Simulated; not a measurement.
## MgTe (F-43m): how ε∞ follows the gap

The empty bands of MgTe (F-43m) are shifted up rigidly by Δ, and ε∞ is computed for each shift.

Cell: a, b, c = 4.571, 4.571, 4.571 Å (primitive vectors), 2 atoms.

Method: PBE, independent particles, k-mesh 6×6×6 with interpolation inside its cells, Gaussian parameter 0.1 eV.

Launch of the response step: `dft run input.yaml --threads 4 --pin off --max-ram 8192MiB --backend cpu --events-out ev --progress --plain --runs-dir out`. The series took 84 s in all, on 4 threads of AMD EPYC (Zen 3), on a shared host.

```tsv
Δ (eV)	ε∞
0.00	?
0.40	5.685
0.80	5.371
1.20	5.099
1.60	4.860
2.00	4.649
```

With one effective transition at E₀ and fixed dipole strength, ε∞ − 1 = A/(E₀ + Δ), so 1/(ε∞ − 1) is linear in Δ.

Working, on the rows shown:

| x = Δ (eV) | y = 1/(ε∞ − 1) |
| --- | --- |
| 0.4 | 0.213447 |
| 0.8 | 0.228781 |
| 1.2 | 0.243962 |
| 1.6 | 0.259067 |
| 2 | 0.274048 |

Means: x̄ = 1.2, ȳ = 0.24386. Σ(x − x̄)(y − ȳ) = 0.0606, Σ(x − x̄)² = 1.6. Slope = 0.0606 / 1.6 = 0.03787; intercept = ȳ − slope · x̄ = 0.19841. Turned back into ε∞, the line misses the rows shown by at most 0.0025.

Q: What does the fit predict for the withheld row, and how well does it do?

A: At x = 0 the line gives y = 0.19841, that is 6.040. The run gave 6.053, so the extrapolation is off by 0.013, 0.9 % of the range in the table.

Refitted with all rows, the slope is 0.03805 and the intercept 0.19815. These give E₀ = intercept/slope = 5.2 eV, far above the least direct gap of 2.42 eV: most of the screening comes from transitions well over the edge. Over the first step ε∞ falls by 15 % per eV. Excitons are left out and so are local fields; PBE gaps are as a rule too small. Spin-orbit coupling is left out.

[Logs are printed without paths, hosts, clocks, repeated set-up lines and the standing remarks that a program may print on its own settings, such as how far it seeks lower states.]
